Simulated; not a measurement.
# MgF2 (P4_2/mnm): Se_F, q = −1, part 2 of 2

Aim: the structure, spin and electronic states of Se_F in MgF2 (P4_2/mnm) with charge −1. The model is a cell of 72 host atoms with 1 F taken out and 1 Se put in.

Plane-wave PAW DFT, PBEsol; relaxation and single points of a defect supercell at fixed charge in a uniform background.

So far: Set-up; Relaxation, PBEsol.

## (3) Single point on the relaxed structure

Level of this step: plane-wave PAW DFT, PBEsol; single point of a charged defect supercell on the structure relaxed with PBEsol; PAW set soft_1.

The relaxed structure is kept and the sampling changed to a 2×2×2 shifted mesh. This run also reports how far each state near the gap is spread.

The sampling is now a 2×2×2 shifted mesh.

Input file qm1.point/input.yaml:

```yaml
crystal:
  checkpoint: "../qm1.relax.run"
  host: checkpoint
total_charge: -1
basis:
  ecutwfc: 420
  xc_grid: 2
hamiltonian:
  xc: pbesol
  pseudopotentials: { kind: paw, paw: { folder: soft_1 }, xc_functional: pbe }
kpoints:
  mp_grid: { grid: [2, 2, 2], shift: [0.5, 0.5, 0.5] }
scf:
  occupations: { method: fermi_dirac, width: 0.01 }
  max_iter: 60
output:
  forces: true
  eigenvalues: true
  charged_corrections:
    epsilon: [2.03, 2.03, 2.06]
    static_epsilon: [5.73, 5.73, 4.84]
    defect_position: [0.401731, 0.598269, 0.5]
  eigenstates: { localisation: true }
  populations: true
  band_densities: [{ bands: [v1, v1] }, { bands: [c1, c1] }]
  write_density: true
  write_potential: true
  volumetric_format: npy
checkpoint:
  read: "../qm1.relax.run"
  write: "../qm1.point.run"
  compress: false
  write_wavefunctions: false
  write_every: 100000
```

Launch:

```sh
$ dft run input.yaml --threads 4 --pin off --max-ram 15073MiB --backend cpu --events-out ev --progress --plain --runs-dir out
```

Numbers of over 12 decimals in the logs are rounded to 6 here.

The log of the run:

```text
[...]
crystal.checkpoint: the structure is that of <dir>, a `relax` run, at its step 9: its result, under pbesol at a charge of -1 e; 72 atoms read, 0 with a starting moment; crystal.structure_sha256 for this input is
[...]
Crystal: 72 atoms, lattice volume = 791.292 Å³
Basis set: ecut = 420 eV, 15483 PW (Γ), exchange–correlation on 128×128×128 points (8 copies of the dense FFT grid, shifted against one another)
Bands: 365, of which v1, the nominal top of the filled ones, is band 293 counted from 1 (292 counted from 0)
Symmetry: 1 space group operations
[...]
k-points: 4 of 8 (time reversal used)
[...]
SCF iter   4: F=-89043.304760 eV  HF=-89043.304760 eV  |F-HF|=1.76e-9  |Δ(HF+E_count)|=   1.71e-8  Δρ=9.43e-7  dr2=4.86e-9  ethr=1.71e-11  ⟨swp⟩=10.5  Hψ=9168  notcnv=0
SCF 1 converged in 4 iterations: F = -89043.304760 eV  dr2 = 4.86e-9
[...]
SCF converged after 4 iterations
Free energy (F): -89043.304760 eV
[...]
Internal energy: -89043.304760 eV  (E = F + TS)
E sigma→0 (E₀):  -89043.304760 eV
Fermi energy:    7.980678 eV
[...]
--- Forces (eV/Å), atoms counted from 1 ---
  atom   1  Mg    -0.00864519    -0.01030497     0.00290726
  atom   2  Mg     0.00569403     0.00336972     0.00066569
  [... 19 atoms left out ...]
  atom  22  F      0.00541298    -0.00301115    -0.00138122
  [... 2 atoms left out ...]
  atom  25  Mg     0.00259956     0.00566764    -0.00019164
  [... 1 atom left out ...]
  atom  27  F      0.00083457    -0.00618616    -0.00278561
  atom  28  Se     0.00808569     0.00151175    -0.00044383
  [... 4 atoms left out ...]
  atom  33  F      0.00100633    -0.00489871     0.00328564
  [... 14 atoms left out ...]
  atom  48  F      0.00316105    -0.00146593     0.00017040
  [... 13 atoms left out ...]
  atom  62  Mg    -0.00725223     0.00041182     0.00045413
  [... 2 atoms left out ...]
  atom  65  F      0.00218087    -0.00222016    -0.00009724
  [... 2 atoms left out ...]
  atom  68  Mg    -0.00668826     0.00232662    -0.00178694
  [... 2 atoms left out ...]
  atom  71  F      0.00261104    -0.00131672     0.00074666
  [... 1 atom left out ...]
  max |Σ_I F_I| component: 2.44e-5 eV/Å
[...]
F Makov-Payne    = n/a  (the rows are of the electrons' constant alone; dft place-levels tells what screens the charge)
[...]
--- Band table (eV) ---
[...]
[... further k-points left out ...]
--- Löwdin populations: 72 sites ---
  site symbol       q [e]
     0     Mg      8.3493
     1     Mg      8.3464
  [... 19 atoms left out ...]
    21      F      7.7788
  [... 2 atoms left out ...]
    24     Mg      8.4064
  [... 1 atom left out ...]
    26      F      7.7782
    27     Se     17.3013
  [... 4 atoms left out ...]
    32      F      7.7782
  [... 14 atoms left out ...]
    47      F      7.7811
  [... 13 atoms left out ...]
    61     Mg      8.4082
  [... 2 atoms left out ...]
    64      F      7.7780
  [... 2 atoms left out ...]
    67     Mg      8.4082
  [... 2 atoms left out ...]
    70      F      7.7780
  [... 1 atom left out ...]
  spilling = 0.004375 (of n_electrons = 586.000000)
--- Band densities, each state counted as filled ---
  window                                       electrons  max residual (eV)  cut levels
  bands: [v1, v1]                               2.000000             1.2e-9           0
  bands: [c1, c1]                               2.000000             1.0e-4           0
```

Elapsed: 87 s, on 4 threads of Arm Neoverse V1, shared host; peak memory 5 GiB; 5.7 min of CPU time.

In the SCF lines HF is the Harris–Foulkes energy and dr2 the Hartree energy of the density residual, in eV; the loop may stop once dr2 is under the threshold and the program's other checks hold. Hψ counts applications of the Hamiltonian.

Under PBEsol at a 2×2×2 shifted mesh the largest force component on this structure is 0.01 eV/Å.

From eigenstates.tsv, first k-point; energies on the run's zero. The participation number counts the atoms that a state is spread over, of 72; bands count from 0.

```tsv
spin	band	energy (eV)	occupation	participation	largest share on	share
both	287	2.223	2.00	20.0	F29	0.13
both	288	2.240	2.00	16.9	F15	0.11
both	289	2.370	2.00	23.4	F9	0.09
both	290	5.469	2.00	3.0	Se28	0.56
both	291	5.833	2.00	2.4	Se28	0.64
both	292	5.929	2.00	2.4	Se28	0.64
both	293	10.041	0.00	69.7	F57	0.02
both	294	11.202	0.00	56.6	F6	0.04
both	295	11.312	0.00	59.4	F70	0.03
both	296	11.361	0.00	63.5	F63	0.03
both	297	12.163	0.00	52.4	F18	0.04
```

Under PBEsol at the first k-point of a 2×2×2 shifted mesh, the highest filled state is spread over 2 of 72 atoms, and the lowest empty one, 4.11 eV above it, is spread over 70 of 72 atoms.

Löwdin populations of the atoms near the centre, and their excess over far atoms of the same element, which can also hold differences between inequivalent host sites (the log counts sites from 0):

```tsv
atom	distance from the centre (Å)	electrons	excess
Se28	0.80	17.301	-
Mg62	2.17	8.408	0.061
Mg68	2.18	8.408	0.061
Mg25	2.32	8.406	0.059
F48	2.70	7.781	0.003
F65	2.85	7.778	0.000
F71	2.86	7.778	0.000
F27	2.91	7.778	0.001
```

Smooth density of the highest filled band in the ab plane at fractional z = 0.500, through the centre, with atoms of Mg and F and Se within 0.45 Å of it.

Values in units of 1e-2 Å⁻³, 13 rows by 16 columns, each cell a mean:
```
 0.0  0.0  0.0  0.0  0.0  0.0  0.0  0.0  0.0  0.0  0.0  0.0  0.0  0.0  0.0  0.0
 0.0  0.0  0.0  0.0  0.0  0.0  0.0  0.0  0.0  0.0  0.0  0.0  0.0  0.0  0.0  0.0
 0.0  0.0  0.0  0.0  0.0  0.0  0.0  0.0  0.0  0.0  0.0  0.0  0.0  0.0  0.0  0.0
 0.0  0.0  0.0  0.0  0.0  0.0  0.0  0.0  0.0  0.0  0.0  0.0  0.0  0.0  0.0  0.0
 0.0  0.0  0.0  0.0  0.1  0.5  0.2  0.0  0.0  0.0  0.0  0.0  0.0  0.0  0.0  0.0
 0.0  0.0  0.0  0.0  1.4 -4.5  1.4  0.1  0.0  0.0  0.0  0.0  0.0  0.0  0.0  0.0
 0.0  0.0  0.0  0.0  0.8  0.9  0.7  0.0  0.0  0.0  0.0  0.0  0.0  0.0  0.0  0.0
 0.0  0.2  0.0  0.0  0.0  0.0  0.0  0.0  0.0  0.1  0.1  0.0  0.0  0.0  0.0  0.0
 0.0  0.1  0.0  0.0  0.0  0.0  0.0  0.0  0.0  0.0  0.0  0.0  0.0  0.0  0.0  0.0
 0.0  0.0  0.0  0.0  0.0  0.0  0.0  0.0  0.0  0.0  0.0  0.0  0.0  0.0  0.0  0.0
 0.0  0.0  0.0  0.0  0.0  0.0  0.0  0.0  0.0  0.0  0.0  0.0  0.0  0.0  0.0  0.0
 0.0  0.0  0.0  0.0  0.0  0.0  0.1  0.0  0.0  0.0  0.0  0.0  0.0  0.0  0.0  0.0
 0.0  0.0  0.0  0.0  0.0  0.0  0.0  0.0  0.0  0.0  0.0  0.0  0.0  0.0  0.0  0.0
```
Columns run along a (9.3 Å), rows up along b (9.3 Å). Atoms in or near the plane, at fractional coordinates: Mg at (0.26, 0.27), F at (0.40, 0.09), F at (0.07, 0.38), Mg at (0.23, 0.78), Se at (0.33, 0.55), F at (0.09, 0.92), Mg at (0.76, 0.25), F at (0.90, 0.10), F at (0.62, 0.40), Mg at (0.75, 0.75), F at (0.90, 0.60), F at (0.60, 0.90).

Smooth density of the lowest empty band in the ab plane at fractional z = 0.500, through the centre, with atoms of Mg and F and Se within 0.45 Å of it.

Ten even steps from '_' (-0.66 × 1e-2 Å⁻³) to '@' (2.99 × 1e-2 Å⁻³), each cell a mean:
```
..::--::..::::::::::::::::::..::::..::::::::::::::::
..==%%++::::::::::::::::::::--####::::::::::::::::::
..::++--..::::::::::::::::..--%%##::::::------::::::
::........::::::::::::::::::::::::::::::--------::::
::::::::::::::::::::::::::::::::::::::::::::----::::
::::::::::::::::::::::::::::::::::::::--::::--::::::
::::::::::::......::::::::::::::--::::::::::::::::::
::::::::::::..::::::..::::::::::----::::::::::::..::
::::::::::..::::----::::::::::::::::::::::..--++--..
::::::::::..::--------::::::::::::::::::::..==%%++::
::::::::::::::--____--::::::::::::::::::::..::==::..
::::::::::..::--::::--::..::::::::::::::::::....::::
::..........::::----::::......::::::::::::::::::::::
::--==::..::::::::::..........--**==..::::::::::::::
::##%%--..::::::::::..::::....--%%==::::::::::::::..
::====::::::::::::::::::::::..::::::..::::::::::::::
......::::::::::::::::::::::::::::::::::::::::::::::
::::::::::::::::::::::::::::::::::::::::::::::::::::
::::::::::::::::::::::::::::::::--::::::::::::::::::
::::::::::::::::::::....::::::::----::::::::..::..::
::::::::::::::::::::==--..::::::------::::..--++--..
::::::::::::::::::--%%**::::::::::::::::::..++@@++::
::::::::::::::::..::==--::::::::::::::::::..::==::..
::......::::::::::......::::::::::::::::::::::....::
```
Columns run along a (9.3 Å), rows up along b (9.3 Å). Atoms in or near the plane, at fractional coordinates: Mg at (0.26, 0.27), F at (0.40, 0.09), F at (0.07, 0.38), Mg at (0.23, 0.78), Se at (0.33, 0.55), F at (0.09, 0.92), Mg at (0.76, 0.25), F at (0.90, 0.10), F at (0.62, 0.40), Mg at (0.75, 0.75), F at (0.90, 0.60), F at (0.60, 0.90).

Electrostatic potential energy in the ab plane at fractional z = 0.500, through the centre, with atoms of Mg and F and Se within 0.45 Å of it. With pseudopotentials it is smooth inside the atoms' cores, unlike the true potential.

Ten even steps from '_' (-58 eV) to '@' (11 eV), each cell a mean:
```
@@++--++%%@@@@@@@@@@@@@@@@@@%%**##@@@@@@@@@@@@@@@@@@
%%--::--##@@@@@@@@@@@@@@@@@@++::--##@@@@@@@@@@@@@@@@
@@++--==##%%%%%%@@@@@@@@@@@@++::--**@@@@@@@@@@@@@@@@
@@@@%%%%##==--**%%@@@@@@@@@@%%++**%%%%####%%@@@@@@@@
@@@@@@%%==____::##@@@@@@@@@@@@@@@@%%==..::**%%@@@@@@
@@@@@@%%==____..##@@@@@@@@@@@@@@@@**..____==%%@@@@@@
@@@@@@@@##==--++%%@@@@@@@@@@@@@@@@##::____++%%@@@@@@
@@@@@@@@@@%%%%%%%%@@@@@@@@@@@@@@@@%%##++**%%%%%%%%@@
@@@@@@@@@@@@%%######%%@@@@@@@@@@@@@@@@%%%%%%++--==%%
@@@@@@@@@@@@####%%%%##%%@@@@@@@@@@@@@@@@@@%%--::--##
@@@@@@@@@@@@##%%@@@@####@@@@@@@@@@@@@@@@@@@@**==++%%
@@@@@@@@@@@@####@@@@##%%@@@@@@@@@@@@@@@@@@@@@@%%@@@@
@@%%%%@@@@@@@@########@@@@@@@@##**%%@@@@@@@@@@@@@@@@
##====##@@@@@@@@%%%%@@@@@@@@##--::==%%@@@@@@@@@@@@@@
++::::++@@@@@@%%@@@@@@@@@@@@##--::==%%@@@@@@@@@@@@@@
##====**%%##**++##%%@@@@@@@@@@**++##%%####%%@@@@@@@@
@@%%%%@@%%==____--%%@@@@@@@@@@@@@@%%++::::++%%@@@@@@
@@@@@@@@%%::____::##@@@@@@@@@@@@@@##::____::%%@@@@@@
@@@@@@@@%%++....++%%@@@@@@@@@@@@@@%%--____==%%@@@@@@
@@@@@@@@@@%%####%%%%%%@@@@@@@@@@@@%%##++++##%%##%%@@
@@@@@@@@@@@@@@@@%%++--++%%@@@@@@@@@@@@%%%%%%++--==%%
@@@@@@@@@@@@@@@@%%--::--##@@@@@@@@@@@@@@@@%%--::--##
@@@@@@@@@@@@@@@@@@++--++%%@@@@@@@@@@@@@@@@@@**==++%%
@@@@%%@@@@@@@@@@@@@@%%@@@@@@@@@@@@@@@@@@@@@@@@@@@@@@
```
Columns run along a (9.3 Å; values clipped at the 3rd and 97th percentile), rows up along b (9.3 Å). Atoms in or near the plane, at fractional coordinates: Mg at (0.26, 0.27), F at (0.40, 0.09), F at (0.07, 0.38), Mg at (0.23, 0.78), Se at (0.33, 0.55), F at (0.09, 0.92), Mg at (0.76, 0.25), F at (0.90, 0.10), F at (0.62, 0.40), Mg at (0.75, 0.75), F at (0.90, 0.60), F at (0.60, 0.90).

From the caveats of place-levels on the PBEsol run of this state at a 2×2×2 shifted mesh, each cut to its opening words:

- charge −1: its alignment with the host at atomic sites is doubtful: the mean over the far sites moves by +0.0517 eV from their farther parts to their nearer, more than [...]
- charge −1: its displacements don't fall off away from the defect: farther atoms stand 0.078 Å off the host's places

## (4) Results

```json
{
 "charge": "−1",
 "total moment": "none, the run has no spin polarisation",
 "energy gained in the first finished relaxation of this state as set up": "5.29 eV, from the randomly displaced start",
 "largest displacement from the ideal sites": "0.80 Å",
 "neighbours of Se28": "Mg 2.34, Mg 2.41, Mg 2.41, Mg 2.69, F 2.84, F 2.84, F 2.88, F 2.89, F 2.89 Å",
 "correction by place-levels, image charge and alignment (PBEsol)": "0.07 eV",
 "move of Se28 off its site": "0.80 Å",
 "highest filled state at the first k-point": "spread over 2 of 72 atoms",
 "lowest empty state at the first k-point": "4.11 eV above it, spread over 70 of 72 atoms"
}
```

**Reading.** At charge −1 the cell relaxes by 5.29 eV from its start (a figure that depends in part on that start) in its first finished relaxation; after the last one (PBEsol) atoms stand up to 0.80 Å from the ideal sites; at the first k-point the highest filled state is spread over 2 of 72 atoms and the lowest empty one lies 4.11 eV above it. place-levels (PBEsol) holds charge −1 at 0 μB, and puts (0/−1) at 3.97 eV above the valence top, with a gap of 6.89 eV. The energy fell by 5.292 eV from the randomly displaced start; against the sites as typed, Se28 ends farthest off, by 0.80 Å, once the mean shift is taken out. Se28 ends 0.80 Å from where it was put, so the defect's name tells the start alone. Against a neutral run at the same places, place-levels reads the difference in charge as narrow (1.32 Å where it is widest against the cell, wide from 1.59 Å); the carrier so read can be that of either run. Keep in mind: PBEsol makes the gap too small and tends to spread out bound carriers.

[Logs are printed without paths, hosts, clocks, repeated set-up lines and the standing remarks that a program may print on its own settings, such as how far it seeks lower states.]

[Hosts, paths, dates, database ids (printed as entryN), source tags and the programs' standing remarks are cut or masked in the printed files.]

[A defect's name tells the site on which it was built; relaxed atoms can leave that site.]

[For some hosts the program warned that the k-mesh of the response run may be too coarse for force constants and the static dielectric constant; such warnings are not shown here.]
